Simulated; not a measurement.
### Bands by layer and vacuum level of monolayer T-CdBr2, strain -3 %

The cell holds 3 atoms: 2 Br and 1 Cd. Its edges and angles: a = 3.832 Å, b = 3.831 Å, c = 18.112 Å, α = 90.0°, β = 90.0°, γ = 120.0°. It derives from CdBr2. How the cell was made: sheets cut from a layered crystal; 1 sheet; biaxial strain (%): -3.; then relaxed. Regions: L1, 1 atom (1 Br); L2, 1 atom (1 Cd); L3, 1 atom (1 Br). Vacuum lies along c.

```xyz
3
Lattice="3.8315 0.0000 0.0000 -1.9158 3.3182 0.0000 0.0000 0.0000 18.1117" Properties=species:S:1:pos:R:3
Br    0.0000    2.2121   10.6734
Cd    1.9158    1.1061    9.0558
Br    0.0000    0.0000    7.4382
```

- method: DFT, PBEsol, plane-wave PAW, scalar-relativistic; PAW set soft_1
- program: unnamed code
- settings of one run: cutoff 420 eV, 12×12×1 k-mesh, Fermi-Dirac occupations, smearing width 0.02 eV, photon energies (21.2, 150, 1486.7, 5414.7) eV, gaussian fwhm 0.6 eV, lorentzian fwhm at zero 0.1 eV, lorentzian slope 0.03 eV per eV, sample temperature 300 K, light linear, analyser angle 54.7 deg from the beam (unpolarised) or the polarisation (linear), emission gaussian fwhm 0.3 eV, emission angle 45 deg from the normal, DOS method Gaussian, spectral half width 0.05 eV, supercell matrix ([1, 0, 0], [0, 1, 0], [0, 0, 1]), primitive lattice ([3.8315, 0.0, 0.0], [-1.91575, 3.318176, 0.0], [0.0, 0.0, 18.111667]) Å, paw, PAW set soft 1
- cost: 2 runs, 7.7 s in all on 4 threads of Arm Neoverse V1, shared host (the runs of this entry)
- notes: Spin–orbit coupling is left out, which matters for the heavy atoms here. The affinity uses the Kohn–Sham gap, which is too small, so the true affinity is lower and the true ionisation potential usually higher.
- ionisation potential: 6.94 eV
- electron affinity (Kohn–Sham): 3.60 eV

The valence top of monolayer T-CdBr2, strain -3 % lies 6.94 eV below the vacuum and the lowest empty level 3.60 eV. The gap on the path is direct at Γ.

[Logs are printed without paths, hosts, clocks, repeated set-up lines and the standing remarks that a program may print on its own settings, such as how far it seeks lower states.]

[Hosts, paths, dates, database ids (printed as entryN), source tags and the programs' standing remarks are cut or masked in the printed files.]

[Maps of the electrostatic potential energy from the program leave out the sawtooth potential of an applied field or a dipole correction, so their vacuum need not be flat; work functions include it.]
